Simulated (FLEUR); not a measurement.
# BeCo: energy against a fixed spin moment

Aim: the energy of BeCo as a function of its total spin moment.

Calculated with FLEUR MaX-R8.1; PBE; all-electron FLAPW, Dirac cores, scalar-relativistic bands.

## Step 1: Set-up

The structure is cubic, space group Pm-3m (No. 221). Conventional cell: a = 2.606 Å, b = 2.606 Å, c = 2.606 Å, α = 90.00°, β = 90.00°, γ = 90.00°. Nearest to Be lie 8 Co at 2.26 Å. Co has 8 Be at 2.26 Å nearest. Farther neighbours are not listed.

As a file:

```xyz
2
Lattice="2.6060 0.0000 0.0000 0.0000 2.6060 0.0000 0.0000 0.0000 2.6060" Properties=species:S:1:pos:R:3 pbc="T T T"
Be    0.0000    0.0000    0.0000
Co    1.3030    1.3030    1.3030
```

## Step 2: Unconstrained state

The free run tells which range of moments is worth scanning.

inpgen writes inp.xml from crystal.txt; cutoffs, mixing, functional, smearing and local orbitals are then set in the file. The k list default-1 (kpts.xml, not shown) is a Γ-centred 14×14×14 mesh; where the ranks do not divide the number of points, some are split in two of half the weight.

Contents of inp.xml:

```
<?xml version="1.0" encoding="UTF-8" standalone="no"?>
<fleurInput fleurInputVersion="0.39">
   <comment>
      BeCo
   </comment>
   <calculationSetup>
      <cutoffs Kmax="4.0" Gmax="12.0" GmaxXC="12.0" numbands="0"/>
      <scfLoop itmax="120" minDistance="0.00002" maxIterBroyd="15" imix="Anderson" alpha="0.05" precondParam="0.0" spinf="2.0" sdNocoIR="T"/>
      <coreElectrons ctail="T" frcor="F" kcrel="0" coretail_lmax="0"/>
      <xcFunctional name="pbe" relativisticCorrections="F"/>
      <magnetism jspins="2"/>
      <soc l_soc="F" theta="0.0" phi="0.0" spav="F"/>
      <expertModes spex="0" secvar="F"/>
      <geometryOptimization l_f="F" forcealpha="1.0" forcemix="BFGS" epsdisp="0.00001" epsforce="0.00001"/>
      <ldaU l_linMix="F" mixParam="0.05" spinf="1.0"/>
   </calculationSetup>
   <cell>
      <bzIntegration valenceElectrons="19.0" mode="hist" fermiSmearingEnergy="0.00183747">
         <kPointListSelection listName="default-1"/>
         <xi:include xmlns:xi="http://www.w3.org/2001/XInclude" href="kpts.xml"> </xi:include>
      </bzIntegration>
      <xi:include xmlns:xi="http://www.w3.org/2001/XInclude" href="sym.xml"> </xi:include>
      <bulkLattice scale="1.0">
         <bravaisMatrix>
            <row-1>    4.9246262807075993     0.0000000000000000     0.0000000000000000</row-1>
            <row-2>    0.0000000000000000     4.9246262807075993     0.0000000000000000</row-2>
            <row-3>    0.0000000000000000     0.0000000000000000     4.9246262807075993</row-3>
         </bravaisMatrix>
      </bulkLattice>
   </cell>
   <atomSpecies>
      <species name="Beryllium (Be)" element="Be" atomicNumber="4">
         <mtSphere radius="1.5" gridPoints="497" logIncrement="0.02"/>
         <atomicCutoffs lmax="6" lnonsphr="4"/>
         <electronConfig flipSpins="F">
            <coreConfig>(1s1/2)</coreConfig>
            <valenceConfig>(2s1/2)</valenceConfig>
         </electronConfig>
         <energyParameters s="2" p="2" d="3" f="4"/>
      </species>
      <species name="Cobalt (Co2.001" element="Co" atomicNumber="27">
         <mtSphere radius="2.4" gridPoints="793" logIncrement="0.015"/>
         <atomicCutoffs lmax="10" lnonsphr="8"/>
         <electronConfig flipSpins="F">
            <coreConfig>(1s1/2) (2s1/2) (2p1/2) (2p3/2)</coreConfig>
            <valenceConfig>(3s1/2) (3p1/2) (3p3/2) (4s1/2) (3d3/2) (3d5/2)</valenceConfig>
            <stateOccupation state="(3d3/2)" spinUp="1.5005" spinDown="1.2995"/>
            <stateOccupation state="(3d5/2)" spinUp="3.0" spinDown="1.2"/>
         </electronConfig>
         <energyParameters s="4" p="4" d="3" f="4"/>
         <lo type="SCLO" l="0" n="3" eDeriv="0"/>
         <lo type="SCLO" l="1" n="3" eDeriv="0"/>
      </species>
   </atomSpecies>
   <atomGroups>
      <atomGroup species="Beryllium (Be)">
         <relPos label="                   1">.0000000000 .0000000000 .0000000000</relPos>
         <force calculate="T" relaxXYZ="TTT"/>
      </atomGroup>
      <atomGroup species="Cobalt (Co2.001">
         <relPos label="                   2">1.000/2.000 1.000/2.000 1.000/2.000</relPos>
         <force calculate="T" relaxXYZ="TTT"/>
      </atomGroup>
   </atomGroups>
   <output dos="F" band="F" slice="F">
      <bandDOS minEnergy="-.5*Htr" maxEnergy="0.5*Htr" sigma="0.015" storeEVData="T"/>
      <plotting iplot="0" polar="F">
         <plot TwoD="T" vec1="  1.0  0.0  0.0" vec2="  0.0  1.0  0.0" vec3="  0.0  0.0  1.0" zero="  0.0  0.0  0.0" file="plot"/>
      </plotting>
      <moessbauerParams electricFieldGradient="F" isomerShift="F" coreHyperfine="F" valenceHyperfine="F"/>
   </output>
</fleurInput>
```

Contents of crystal.txt:

```
BeCo
&input film=F cartesian=F /
2.60600000000  0.00000000000  0.00000000000
0.00000000000  2.60600000000  0.00000000000
0.00000000000  0.00000000000  2.60600000000
1.8897261246
1.0 1.0 1.0

2
4 0.00000000000  0.00000000000  0.00000000000
27 0.50000000000  0.50000000000  0.50000000000 : 2.001

&kpt div1=14 div2=14 div3=14 gamma=T /
```

Launch:

```console
OMP_NUM_THREADS=1 inpgen -f crystal.txt > inpgen.log  # inp.xml is then edited as shown
OMP_NUM_THREADS=1 mpirun -n 4 fleur_MPI > fleur.log
```

What it wrote:

```text
Welcome to FLEUR        (www.flapw.de)
      MaX-Release 8.1          (www.max-centre.eu)

 ========== k-point set info ==========
 Selected k-point list: default-1
 k-point list type: mesh
 14 x 14 x 14
 Number of k points: 120

 ------------Calculation Setup---------------------------
 Number of MPI-tasks      :            4
 Number of PE/node        :            4
 Number of OMP-threads    :            1
 k-points in parallel     :            4
 pe's per k-point         :            1
 No of k-point loops      :           30
 Eigenvalue solver        :       lapack
 Number of basis functions:          151
 Approximate size of matrices (H+S) per k-point:         0.000 GB
 --------------------------------------------------------
Nuclear radius smaller than smallest radial mesh point for atom type 1 -- skipping its core isomer shift
 Iteration:     1   Distance:      23.73608974 me/bohr^3
Nuclear radius smaller than smallest radial mesh point for atom type 1 -- skipping its core isomer shift
 Iteration:     2   Distance:      23.54418913 me/bohr^3
Nuclear radius smaller than smallest radial mesh point for atom type 1 -- skipping its core isomer shift
 Iteration:     3   Distance:      22.35778599 me/bohr^3
Nuclear radius smaller than smallest radial mesh point for atom type 1 -- skipping its core isomer shift
 Iteration:     4   Distance:       9.17469988 me/bohr^3
Nuclear radius smaller than smallest radial mesh point for atom type 1 -- skipping its core isomer shift
 Iteration:     5   Distance:       4.14116308 me/bohr^3
Nuclear radius smaller than smallest radial mesh point for atom type 1 -- skipping its core isomer shift
 Iteration:     6   Distance:       5.71344071 me/bohr^3
Nuclear radius smaller than smallest radial mesh point for atom type 1 -- skipping its core isomer shift
 Iteration:     7   Distance:       2.46915624 me/bohr^3
Nuclear radius smaller than smallest radial mesh point for atom type 1 -- skipping its core isomer shift
 Iteration:     8   Distance:       5.14616149 me/bohr^3
Nuclear radius smaller than smallest radial mesh point for atom type 1 -- skipping its core isomer shift
 Iteration:     9   Distance:       0.68523519 me/bohr^3
Nuclear radius smaller than smallest radial mesh point for atom type 1 -- skipping its core isomer shift
 Iteration:    10   Distance:       0.73930882 me/bohr^3
Nuclear radius smaller than smallest radial mesh point for atom type 1 -- skipping its core isomer shift
 Iteration:    11   Distance:       0.56450826 me/bohr^3
Nuclear radius smaller than smallest radial mesh point for atom type 1 -- skipping its core isomer shift
 Iteration:    12   Distance:       0.12690537 me/bohr^3
Nuclear radius smaller than smallest radial mesh point for atom type 1 -- skipping its core isomer shift
 Iteration:    13   Distance:       0.12588210 me/bohr^3
Nuclear radius smaller than smallest radial mesh point for atom type 1 -- skipping its core isomer shift
 Iteration:    14   Distance:       0.04697709 me/bohr^3
Nuclear radius smaller than smallest radial mesh point for atom type 1 -- skipping its core isomer shift
 Iteration:    15   Distance:       0.05468800 me/bohr^3
Nuclear radius smaller than smallest radial mesh point for atom type 1 -- skipping its core isomer shift
 Iteration:    16   Distance:       0.05295181 me/bohr^3
Nuclear radius smaller than smallest radial mesh point for atom type 1 -- skipping its core isomer shift
 Iteration:    17   Distance:       0.03564855 me/bohr^3
Nuclear radius smaller than smallest radial mesh point for atom type 1 -- skipping its core isomer shift
 Iteration:    18   Distance:       0.01201002 me/bohr^3
Nuclear radius smaller than smallest radial mesh point for atom type 1 -- skipping its core isomer shift
 Iteration:    19   Distance:       0.00871542 me/bohr^3
Nuclear radius smaller than smallest radial mesh point for atom type 1 -- skipping its core isomer shift
 Iteration:    20   Distance:       0.00268596 me/bohr^3
Nuclear radius smaller than smallest radial mesh point for atom type 1 -- skipping its core isomer shift
 Iteration:    21   Distance:       0.00474371 me/bohr^3
Nuclear radius smaller than smallest radial mesh point for atom type 1 -- skipping its core isomer shift
 Iteration:    22   Distance:       0.00111386 me/bohr^3
Nuclear radius smaller than smallest radial mesh point for atom type 1 -- skipping its core isomer shift
 Iteration:    23   Distance:       0.00123394 me/bohr^3
Nuclear radius smaller than smallest radial mesh point for atom type 1 -- skipping its core isomer shift
 Iteration:    24   Distance:       0.00004030 me/bohr^3
Nuclear radius smaller than smallest radial mesh point for atom type 1 -- skipping its core isomer shift
 Iteration:    25   Distance:       0.00003292 me/bohr^3
Nuclear radius smaller than smallest radial mesh point for atom type 1 -- skipping its core isomer shift
 Iteration:    26   Distance:       0.00000822 me/bohr^3

 ********************************************************************
 Run finished successfully
 Stop message:
   all done
 ********************************************************************

--- out.xml (last complete iteration) ---
<iteration numberForCurrentRun="   26" overallNumber="   26">
         <energyParameters units="Htr">
            <atomicEP atomType="1" spin="1" branch="2s" branchLowest="-3.27" branchHighest="3.78" value="0.0433473886"/>
            <atomicEP atomType="1" spin="1" branch="2p" branchLowest="-9.99" branchHighest="2.70" value="0.1663789206"/>
            <atomicEP atomType="1" spin="1" branch="3d" branchLowest="-9.99" branchHighest="6.16" value="0.3576370078"/>
            <atomicEP atomType="1" spin="1" branch="4f" branchLowest="-9.99" branchHighest="9.87" value="0.5174122262"/>
            <atomicEP atomType="2" spin="1" branch="4s" branchLowest="-3.16" branchHighest="1.53" value="0.1625730069"/>
            <atomicEP atomType="2" spin="1" branch="4p" branchLowest="-1.80" branchHighest="2.09" value="0.2967751358"/>
            <atomicEP atomType="2" spin="1" branch="3d" branchLowest="-9.99" branchHighest="0.37" value="0.2658510866"/>
            <atomicEP atomType="2" spin="1" branch="4f" branchLowest="-9.99" branchHighest="3.33" value="0.6120933303"/>
            <loAtomicEP atomType="2" spin="1" branch="3s" branchLowest="-32.42" branchHighest="-3.16" value="-3.1581330511"/>
            <loAtomicEP atomType="2" spin="1" branch="3p" branchLowest="-27.68" branchHighest="-1.80" value="-1.8097354261"/>
            <atomicEP atomType="1" spin="2" branch="2s" branchLowest="-3.27" branchHighest="3.78" value="0.0383314450"/>
            <atomicEP atomType="1" spin="2" branch="2p" branchLowest="-9.99" branchHighest="2.70" value="0.1613587366"/>
            <atomicEP atomType="1" spin="2" branch="3d" branchLowest="-9.99" branchHighest="6.16" value="0.3525203983"/>
            <atomicEP atomType="1" spin="2" branch="4f" branchLowest="-9.99" branchHighest="9.87" value="0.5122944411"/>
            <atomicEP atomType="2" spin="2" branch="4s" branchLowest="-3.14" branchHighest="1.54" value="0.1621371029"/>
            <atomicEP atomType="2" spin="2" branch="4p" branchLowest="-1.78" branchHighest="2.10" value="0.2952501135"/>
            <atomicEP atomType="2" spin="2" branch="3d" branchLowest="-9.99" branchHighest="0.39" value="0.2780588553"/>
            <atomicEP atomType="2" spin="2" branch="4f" branchLowest="-9.99" branchHighest="3.34" value="0.6097705847"/>
            <loAtomicEP atomType="2" spin="2" branch="3s" branchLowest="-32.42" branchHighest="-3.14" value="-3.1405411405"/>
            <loAtomicEP atomType="2" spin="2" branch="3p" branchLowest="-27.67" branchHighest="-1.78" value="-1.7925887483"/>
         </energyParameters>
         <bandgap value="0.0184165366" units="eV"/>
         <sumValenceSingleParticleEnergies value="-14.5204788922" units="Htr"/>
         <FermiEnergy value="0.3218364245" units="Htr"/>
         <valenceDensity>
            <mtCharges spin="1">
               <mtCharge atomType="1" total="0.2463971" s="0.0876535" p="0.1506350" d="0.0071971" f="0.0008134"/>
               <mtCharge atomType="2" total="8.4814354" s="1.2462273" p="3.2849132" d="3.9327500" f="0.0141043"/>
            </mtCharges>
            <mtCharges spin="2">
               <mtCharge atomType="1" total="0.2569752" s="0.0899886" p="0.1590008" d="0.0071150" f="0.0007813"/>
               <mtCharge atomType="2" total="8.0691427" s="1.2449326" p="3.2849927" d="3.5212176" f="0.0145722"/>
            </mtCharges>
            <spinDependentCharge spin="1" total="9.6892492" interstitial="0.9614167" mtSpheres="8.7278325"/>
            <spinDependentCharge spin="2" total="9.3107508" interstitial="0.9846330" mtSpheres="8.3261179"/>
            <totalCharge value="19.0000000000"/>
         </valenceDensity>
         <coreStates atomType="     1" atomicNumber="  4" spin="1" kinEnergy="      6.7143120567" eigValSum="     -3.3081445238" lostElectrons=" 0.002681">
            <state n="1" l="0" j="0.5" energy="-3.3081445238" weight="1.0000000000"/>
         </coreStates>
         <coreStates atomType="     1" atomicNumber="  4" spin="2" kinEnergy="      6.7137635174" eigValSum="     -3.3086385484" lostElectrons=" 0.002687">
            <state n="1" l="0" j="0.5" energy="-3.3086385484" weight="1.0000000000"/>
         </coreStates>
         <coreStates atomType="     2" atomicNumber=" 27" spin="1" kinEnergy="    624.8958703823" eigValSum="   -393.8466690618" lostElectrons=" 0.000000">
            <state n="1" l="0" j="0.5" energy="-278.3734779251" weight="1.0000000000"/>
            <state n="2" l="0" j="0.5" energy="-32.4241811768" weight="1.0000000000"/>
            <state n="2" l="1" j="0.5" energy="-28.0461350093" weight="1.0000000000"/>
            <state n="2" l="1" j="1.5" energy="-27.5014374753" weight="2.0000000000"/>
         </coreStates>
         <coreStates atomType="     2" atomicNumber=" 27" spin="2" kinEnergy="    624.9787793024" eigValSum="   -393.8195514493" lostElectrons=" 0.000000">
            <state n="1" l="0" j="0.5" energy="-278.3735011836" weight="1.0000000000"/>
            <state n="2" l="0" j="0.5" energy="-32.4158680830" weight="1.0000000000"/>
            <state n="2" l="1" j="0.5" energy="-28.0399877981" weight="1.0000000000"/>
            <state n="2" l="1" j="1.5" energy="-27.4950971923" weight="2.0000000000"/>
         </coreStates>
         <allElectronCharges>
            <spinDependentCharge spin="1" total="15.6892492" interstitial="0.9640283" mtSpheres="14.7252209"/>
            <spinDependentCharge spin="2" total="15.3107508" interstitial="0.9872500" mtSpheres="14.3235008"/>
            <totalCharge value="30.9999999922"/>
         </allElectronCharges>
         <magneticMomentsInMTSpheres units="muBohr">
            <globalMagMoment atomType="1" vec="0.00000   0.00000  -0.01057"/>
            <localMagMoment atomType="1" vec="0.00000   0.00000  -0.01057"/>
            <globalMagMoment atomType="2" vec="0.00000   0.00000   0.41229"/>
            <localMagMoment atomType="2" vec="0.00000   0.00000   0.41229"/>
         </magneticMomentsInMTSpheres>
         <moessbauerParams unitsHFF="kG" unitsIS="e/bohr^3" unitsEFG="Htr/bohr^2">
         </moessbauerParams>
         <totalEnergy value="    -1408.2700922696" units="Htr">
            <sumOfEigenvalues value="     -808.8034824754">
               <coreElectrons value="-794.2830035832"/>
               <valenceElectrons value="-14.5204788922"/>
            </sumOfEigenvalues>
            <densityCoulombPotentialIntegral value="-2156.2947964767"/>
            <densityEffectivePotentialIntegral value="-2237.5871005033"/>
            <chargeDenXCDenIntegral value="-62.6373856269"/>
            <FockExchangeEnergyValence value="0.0000000000"/>
            <FockExchangeEnergyCore value="0.0000000000"/>
            <atomTypeDependentContributions atomType="1">
               <electronNucleiInteractionDifferentMTs value="15.7564476180"/>
               <MadelungTerm value="-2.1910824410"/>
            </atomTypeDependentContributions>
            <atomTypeDependentContributions atomType="2">
               <electronNucleiInteractionDifferentMTs value="1671.5833526936"/>
               <MadelungTerm value="-6.7380436797"/>
            </atomTypeDependentContributions>
            <tkbTimesEntropy value="0.0005545611"/>
            <freeEnergy value="-1408.2706468306"/>
            <extrapolationTo0K value="-1408.2703695501"/>
         </totalEnergy>
         <densityConvergence units="me/bohr^3">
            <chargeDensity spin="1" distance="0.0000043242"/>
            <chargeDensity spin="2" distance="0.0000041026"/>
            <overallChargeDensity distance="0.0000018571"/>
            <spinDensity distance="0.0000082226"/>
         </densityConvergence>
      </iteration>
```

The job ended after 16 s (4 MPI ranks of AMD EPYC 9R14 (Zen 4), shared host; peak memory 0.25 GiB).

This step gave:

```yaml
free_energy: -38320.9965 eV
program_s_band_gap_on_this_mesh_in_a_metal_only_a_level_spacing: 0.01842 eV
magnetization: 0.3785 μB
final_state: ferromagnetic
largest_moment: 0.4123 μB
```

After 26 cycles the largest moment stands at 0.412 μB.

(Continued in part 2 of 2.)

[Logs and program files are shortened in this print: banners, set-up blocks, solver, clock and traceback lines can be left out without a mark of their own.]

[Logs are printed without paths, hosts, clocks, repeated set-up lines and the standing remarks that a program may print on its own settings, such as how far it seeks lower states.]

[Hosts, paths, dates, database ids (printed as entryN), source tags and the programs' standing remarks are cut or masked in the printed files.]

[Where a cell is said to come from a database of computed structures, the database is the Materials Project.]
